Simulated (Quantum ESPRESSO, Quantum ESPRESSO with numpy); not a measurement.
# Ca2Ge: polar coupling, polarons and model mobilities

Wanted: Fröhlich constants, polaron energies and a first estimate of mobilities in Ca2Ge. The cell was relaxed beforehand at this level; its volume lies 7.2 % under that of the starting entry.

Main program and level: Quantum ESPRESSO 7.5; DFT LDA, scalar-relativistic, plane waves, PseudoDojo norm-conserving pseudopotentials.

### 1. The starting structure

The structure is cubic, space group Fm-3m (No. 225). The conventional cell has a = 7.010 Å, b = 7.010 Å, c = 7.010 Å, α = 90.00°, β = 90.00°, γ = 90.00°. Nearest to Ca lie 4 Ge at 3.04 Å. Nearest to Ge lie 8 Ca at 3.04 Å. Farther neighbours are not listed.

Structure file:

```cif
data_structure
_symmetry_space_group_name_H-M 'Fm-3m'
_symmetry_Int_Tables_number 225
_cell_length_a 7.0103
_cell_length_b 7.0103
_cell_length_c 7.0103
_cell_angle_alpha 90.000
_cell_angle_beta 90.000
_cell_angle_gamma 90.000
_cell_volume 344.52
loop_
_atom_site_label
_atom_site_type_symbol
_atom_site_symmetry_multiplicity
_atom_site_Wyckoff_symbol
_atom_site_fract_x
_atom_site_fract_y
_atom_site_fract_z
_atom_site_occupancy
Ca1 Ca 8 c 0.25000 0.25000 0.75000 1
Ge1 Ge 4 a 0.00000 0.00000 0.00000 1
```

### 2. Ground state

The self-consistent density of the unstrained cell, on which its band runs build.

Contents of scf.in:

```
&control
   calculation = 'scf'
   prefix = 'x'
   outdir = './tmp'
   pseudo_dir = './pseudo'
   tprnfor = .true.
   tstress = .true.
/
&system
   ibrav = 0
   nat = 3
   ntyp = 2
   ecutwfc = 78.0
   occupations = 'fixed'
   nbnd = 19
/
&electrons
   conv_thr = 1.0d-12
   mixing_beta = 0.7
   electron_maxstep = 100
/
ATOMIC_SPECIES
 Ca     40.0780  Ca.upf
 Ge     72.6300  Ge.upf
CELL_PARAMETERS angstrom
     0.000000000    3.505170264    3.505170264
     3.505170264    0.000000000    3.505170264
     3.505170264    3.505170264    0.000000000
ATOMIC_POSITIONS crystal
 Ca     0.750000000   0.750000000   0.750000000
 Ca     0.250000000   0.250000000   0.250000000
 Ge     0.000000000   0.000000000   0.000000000
K_POINTS automatic
 8 8 8 0 0 0
```

Launch:

```console
$ OMP_NUM_THREADS=1 mpirun -n 4 pw.x -nk 4 -in scf.in > scf.out
```

Log:

```text
Program PWSCF v.7.5

     This program is part of the open-source Quantum ESPRESSO suite
     for quantum simulation of materials; please cite
         "P. Giannozzi et al., J. Phys.:Condens. Matter 21 395502 (2009);
         "P. Giannozzi et al., J. Phys.:Condens. Matter 29 465901 (2017);
         "P. Giannozzi et al., J. Chem. Phys. 152 154105 (2020);
     in publications or presentations arising from this work. More details at

     Message from routine setup:
[...]
Total force =     0.000000     Total SCF correction =     0.000000

     Computing stress (Cartesian axis) and pressure

          total   stress  (Ry/bohr**3)                   (kbar)     P=       -0.06
  -0.00000041  -0.00000000  -0.00000000           -0.06       -0.00       -0.00
  -0.00000000  -0.00000041  -0.00000000           -0.00       -0.06       -0.00
  -0.00000000  -0.00000000  -0.00000041           -0.00       -0.00       -0.06

     Writing all to output data dir ./tmp/x.save/ :
     XML data file, charge density, pseudopotentials, collected wavefunctions

   JOB DONE.
[key lines of the parts left out:]
!    total energy              =    -333.31127131 Ry
convergence has been achieved in  13 iterations
```

It took 30 s on 4 MPI ranks of Arm Neoverse V2, shared host; peak memory 0.11 GiB.

Numbers from this step:

```
free energy                  : -4534.9309 eV
energy per atom              : -1511.6436 eV
volume per atom              : 28.71 Å³
pressure                     : -0.006000 GPa
gap on the ground-state mesh : 0.4490 eV
```

At this level the gap is 0.45 eV on the k-mesh of the self-consistent run, which can miss the band edges.

### 3. Curvature at the band edges

Central differences along 13 directions give the curvature at each extremum. Two step lengths are used, which the caption names.

Contents of bands.in:

```
&control
  verbosity = 'high'
   calculation = 'bands'
   prefix = 'x'
   outdir = './tmp'
   pseudo_dir = './pseudo'
/
&system
  nbnd = 26
   ibrav = 0
   nat = 3
   ntyp = 2
   ecutwfc = 78.0
   occupations = 'fixed'
/
&electrons
  diago_full_acc = .true.
  diago_thr_init = 1.0d-9
   conv_thr = 1.0d-12
   mixing_beta = 0.7
   electron_maxstep = 100
/
ATOMIC_SPECIES
 Ca     40.0780  Ca.upf
 Ge     72.6300  Ge.upf
CELL_PARAMETERS angstrom
     0.000000000    3.505170264    3.505170264
     3.505170264    0.000000000    3.505170264
     3.505170264    3.505170264    0.000000000
ATOMIC_POSITIONS crystal
 Ca     0.750000000   0.750000000   0.750000000
 Ca     0.250000000   0.250000000   0.250000000
 Ge     0.000000000   0.000000000   0.000000000
K_POINTS crystal
 159
   0.000000000 -0.500000000 -0.500000000 1
   0.000000000 -0.477685393 -0.477685393 1
   0.022314607 -0.500000000 -0.477685393 1
   0.022314607 -0.477685393 -0.500000000 1
   0.015778810 -0.484221190 -0.468442380 1
  -0.015778810 -0.484221190 -0.500000000 1
   0.015778810 -0.468442380 -0.484221190 1
  -0.015778810 -0.500000000 -0.484221190 1
      [... 151 more points cut here ...]
```

Launch:

```console
$ OMP_NUM_THREADS=1 mpirun -n 4 pw.x -nk 4 -in bands.in > bands.out
```

Log:

```text
[banner, memory and clock lines left out]
Program PWSCF v.7.5

     Atomic positions and unit cell read from directory:
     ./tmp/x.save/

     Message from routine setup:
     using ibrav=0 with symmetry is DISCOURAGED, use correct ibrav instead

     G-vector sticks info

     bravais-lattice index     =            0
     lattice parameter (alat)  =       9.3675  a.u.
     unit-cell volume          =     581.2379 (a.u.)^3
     number of atoms/cell      =            3
     number of atomic types    =            2
     number of electrons       =        34.00
[...]
k =-0.6755 0.0000-0.0000 (  6766 PWs)   bands (ev):

[...]
12.0564  12.5293

          k =-0.7071 0.0316 0.0000 (  6766 PWs)   bands (ev):

[...]
12.0487  12.5451

          k =-0.7071 0.0000 0.0316 (  6766 PWs)   bands (ev):

[...]
12.0487  12.5451

     [... levels at further points cut ...]
          k =-0.6707-0.0364-0.0364 (  6770 PWs)   bands (ev):

[...]
-14.9744 -14.9743 -14.7361 -14.7356 -14.7229  -0.1478   4.4643   6.4633
     6.5445   7.0532   8.3103   9.0122  10.4496  10.4816  10.7362  10.7516
    12.0331  12.5311

     XML data file, pseudopotentials, collected wavefunctions
```

Run time: 2.2 min. Hardware: 4 MPI ranks; peak memory 0.09 GiB.

This step gave:

| Property | Result |
| --- | --- |
| gap | 0.449 eV |
| least direct gap at the extrema | 0.449 eV |

Principal masses from central differences at 0.008 and 0.03 1/Å; none where several bands meet, where no mass tensor could be fitted or where the gap at the point is too small for a parabola; 0.04 and 0.08 1/Å away from Γ, extrapolated to zero step, since the plane-wave count jumps with k. Band extrema:

```csv
band,point,k1,k2,k3,valleys in the zone,degeneracy,E - E_VBM (eV),direct gap there (eV),m1 (m_e),m2 (m_e),m3 (m_e),DOS mass of one valley (m_e),conductivity mass (m_e),non-parabolicity (1/eV)
conduction,X,0,-0.5,-0.5,3,1,0.449,0.449,0.346,0.346,0.495,0.39,0.385,-
conduction,Γ,0,0,0,1,1,1.407,1.942,0.185,0.185,0.185,0.185,0.185,-
valence,X,0,-0.5,-0.5,3,2,0,0.449,-,-,-,-,-,-
```

The refined gap is 0.449 eV, within a few meV of the value on the ground-state mesh.

### 4. Deformation potentials

Levels of different cells share no zero. Differences between bands need none; single edges are taken against the potential at the nuclei and a deep semicore band.

This step: DFT LDA, scalar-relativistic, plane waves, PseudoDojo norm-conserving pseudopotentials (Quantum ESPRESSO with numpy post-processing).

Numbers from this step:

```
bulk modulus                            : 41.1 GPa
conduction volume potential             : 3.731 eV, from the deepest semicore band
valence volume potential                : 2.255 eV, from the deepest semicore band
C11                                     : 88 GPa
C12                                     : 17.4 GPa
C44                                     : 21.4 GPa
Ξu of the X valleys                     : -2.444 eV, Herring-Vogt Xi_u of that conduction valley
effective acoustic potentials           : 4.09 eV, electrons, as the scattering model takes them: the volume part, with a shear part where a uniaxial potential or b and d were obtained; below cubic symmetry the r.m.s. over the strain directions that were run, each counted once
volume deformation potential of the gap : 1.476 eV, dE_gap/dlnV
pressure coefficient of the gap         : -35.9 meV/GPa
```

Central differences at +-0.01; hydro per unit volume strain; trig: xy = yz = xz; mean over a degenerate set; potential at the nuclei: smooth potential under a Gaussian of 0.2 Å, mean over atoms; neither reference gives absolute potentials. Deformation, by row:

```csv
strain,band,point,kx (Å⁻¹),ky (Å⁻¹),kz (Å⁻¹),"dE/d(strain), from the electrostatic potential at the nuclei (eV)",the same from the deepest semicore band (eV),lowest branch less the mean (eV),highest branch less the mean (eV)
hydro,conduction,X,-0.896,0,0,3.479,3.731,-,-
hydro,valence,X,-0.896,0,0,2.003,2.255,0,0
zz,conduction,X,-0.896,0,0,4.294,4.544,-,-
zz,conduction,X,0,0,-0.896,1.85,2.1,-,-
zz,valence,X,-0.896,0,0,0.598,0.847,-0.773,0.773
zz,valence,X,0,0,-0.896,4.82,5.07,0,0
trig,conduction,X,-0.896,0,0,-0.012,-0.015,-,-
trig,valence,X,-0.896,0,0,-0.019,-0.022,-5.559,5.559
```

One per cent more volume, by uniform scaling, moves the gap of 0.45 eV by +15 meV.

### 5. Zone-centre phonons and dielectric response

Polar scattering is set by the two dielectric constants and the longitudinal optical modes, which linear response at the zone centre gives.

This step: DFT LDA, scalar-relativistic, plane waves, PseudoDojo norm-conserving pseudopotentials (Quantum ESPRESSO 7.5).

Contents of ph.in:

```
phonons
&inputph
   prefix = 'x'
   outdir = './tmp'
   fildyn = 'g.dyn'
   tr2_ph = 1.0d-16
   epsil = .true.
/
0.000000000 0.000000000 0.000000000
```

scf.in is that of step 2.

Launch:

```console
$ OMP_NUM_THREADS=1 mpirun -n 4 ph.x -nk 4 -in ph.in > ph.out
```

Log:

```text
[banner, memory and clock lines left out]
Program PHONON v.7.5

     ./tmp/x.save/

     IMPORTANT: XC functional enforced from input :
     Exchange-correlation= PW
                           (   1   4   0   0   0   0   0)
     Any further DFT definition will be discarded
     Please, verify this is what you really want

     G-vector sticks info

     Reading collected, re-writing distributed wavefunctions in ./tmp/

     Number and degeneracy of irreps per q-point
       N         xq(1)         xq(2)         xq(3)   N irreps
[...]
freq (    1) =       0.146881 [THz] =       4.899407 [cm-1]
     freq (    2) =       0.146881 [THz] =       4.899407 [cm-1]
     freq (    3) =       0.146881 [THz] =       4.899407 [cm-1]
[...]
freq (    8) =       5.818142 [THz] =     194.072318 [cm-1]
     freq (    9) =       5.818142 [THz] =     194.072318 [cm-1]
 **************************************************************************

     Mode symmetry, O_h (m-3m)  point group:

     freq (   1-   3) =          4.9  [cm-1]   --> T_1u G_15  G_4- I
     freq (   4-   6) =        164.7  [cm-1]   --> T_1u G_15  G_4- I
     freq (   7-   9) =        194.1  [cm-1]   --> T_2g G_25' G_5+ R
```

Wall time 12 min (4 MPI ranks); peak memory 0.22 GiB.

ε∞:

```
14.41  0.00  0.00
 0.00 14.41  0.00
 0.00  0.00 14.41
```

Born charge (rows field, columns displacement), before the sum rule (e), principal values of the symmetric part by kind of site:

```csv
atom,atoms with these values,low,middle,high,mean
Ca1,2,1.89,1.89,1.89,1.89
Ge3,1,-3.80,-3.80,-3.80,-3.80
```

In full for Ge3:

```
-3.80  0.00  0.00
 0.00 -3.80  0.00
 0.00  0.00 -3.80
```

Normalised displacements of the dynamical-matrix file; no sum rule. The modes at Γ (shares of kinetic energy by element, %):

```csv
mode,frequency (cm⁻¹),symmetry,Ca %,Ge %
1,4.9,T_1u G_15 G_4- I,52,48
2,4.9,T_1u G_15 G_4- I,52,48
3,4.9,T_1u G_15 G_4- I,53,47
4,164.7,T_1u G_15 G_4- I,48,52
5,164.7,T_1u G_15 G_4- I,48,52
6,164.7,T_1u G_15 G_4- I,48,52
7,194.1,T_2g G_25' G_5+ R,100,0
8,194.1,T_2g G_25' G_5+ R,100,0
9,194.1,T_2g G_25' G_5+ R,100,0
```

Displacements in mode 4 (164.7 cm⁻¹), the largest set to 1:
```
Ca1 -0.11 -0.91 -0.24
Ca2 -0.11 -0.91 -0.24
Ge3  0.13  1.00  0.26
```

Displacements in mode 8 (194.1 cm⁻¹), the largest set to 1:
```
Ca1 -0.20  1.00 -0.17
Ca2  0.20 -1.00  0.17
Ge3  0.00  0.00  0.00
```

The ε∞ is isotropic, 14.41. Mean Born charge (rows field, columns displacement), before the sum rule: Ca1 1.89, Ge3 -3.80 e.

### 6. dynmat.x

The dynamical matrix is diagonalised with the sum rule, and the modes' dipoles give the ionic part of the static constant.

Contents of dynmat.in:

```
&input
   fildyn = 'g.dyn'
   asr = 'simple'
   fileig = 'dynmat.eig'
   lperm = .true.
/
```

Launch:

```console
$ dynmat.x -in dynmat.in > dynmat.out
```

Log:

```text
[banner, memory and clock lines left out]
Program DYNMAT v.7.5

     Reading Dynamical Matrix from file g.dyn
     ...Force constants read
     ...epsilon and Z* read
     A direction for q was not specified:TO-LO splitting will be absent

     Polarizability (A^3 units)
     multiply by 0.182869 for Clausius-Mossotti correction
        91.879600   -0.000000   -0.000000
        -0.000000   91.879600   -0.000000
         0.000000   -0.000000   91.879600

     IR activities are in (D/A)^2/amu units

# mode   [cm-1]    [THz]      IR
    1     -0.00   -0.0000    0.0000
[...]
... with zone-center polar mode contributions
[...]
0.000000   22.352850    0.000000
        -0.000000    0.000000   22.352850

0     0.000000  -0.000000   )
 (  0.698156  -0.000000     0.112152   0.000000    -0.000000   0.000000   )
 ( -0.000000   0.000000    -0.000000   0.000000     0.000000   0.000000   )
     freq (    9) =       5.816946 [THz] =     194.032434 [cm-1]
 ( -0.000000   0.000000     0.000000   0.000000     0.707107   0.000000   )
 ( -0.000000   0.000000    -0.000000   0.000000    -0.707107   0.000000   )
 (  0.000000   0.000000    -0.000000   0.000000     0.000000   0.000000   )
 **************************************************************************
```

Run time: 0.47 s. Hardware: 1 thread; peak memory 0.22 GiB.

Unit eigenvectors of the mass-weighted matrix after the sum rule; no LO-TO term. Modes at Γ, with each element's share of the kinetic energy:

```csv
mode,frequency (cm⁻¹),symmetry,Ca %,Ge %
1,0.0,T_1u G_15 G_4- I,52,48
2,0.0,T_1u G_15 G_4- I,52,48
3,0.0,T_1u G_15 G_4- I,52,48
4,164.6,T_1u G_15 G_4- I,48,52
5,164.6,T_1u G_15 G_4- I,48,52
6,164.6,T_1u G_15 G_4- I,48,52
7,194.0,T_2g G_25' G_5+ R,100,0
8,194.0,T_2g G_25' G_5+ R,100,0
9,194.0,T_2g G_25' G_5+ R,100,0
```

Each mode apart, no LO-TO term. Infrared lines, with heights relative to the strongest:

```csv
position (cm⁻¹),lines merged,label,"IR intensity, relative"
165,3,T_1u G_15 G_4- I,100
194,3,T_2g G_25' G_5+ R,0.0
```

ε₀ (ions relaxed, fixed cell):

```
22.35  0.00  0.00
 0.00 22.35  0.00
 0.00  0.00 22.35
```

The highest mode in this list at Γ, 194.0 cm⁻¹, is mostly motion of Ca (100 % of the kinetic energy). The strongest infrared line lies at 165 cm⁻¹ (T_1u G_15 G_4- I).

(Part 1 of 2 ends here.)

[Launcher and loader lines and one remark on files are left out of these logs.]

[Logs are printed without paths, hosts, clocks, repeated set-up lines and the standing remarks that a program may print on its own settings, such as how far it seeks lower states.]

[Hosts, paths, dates, database ids (printed as entryN), source tags and the programs' standing remarks are cut or masked in the printed files.]
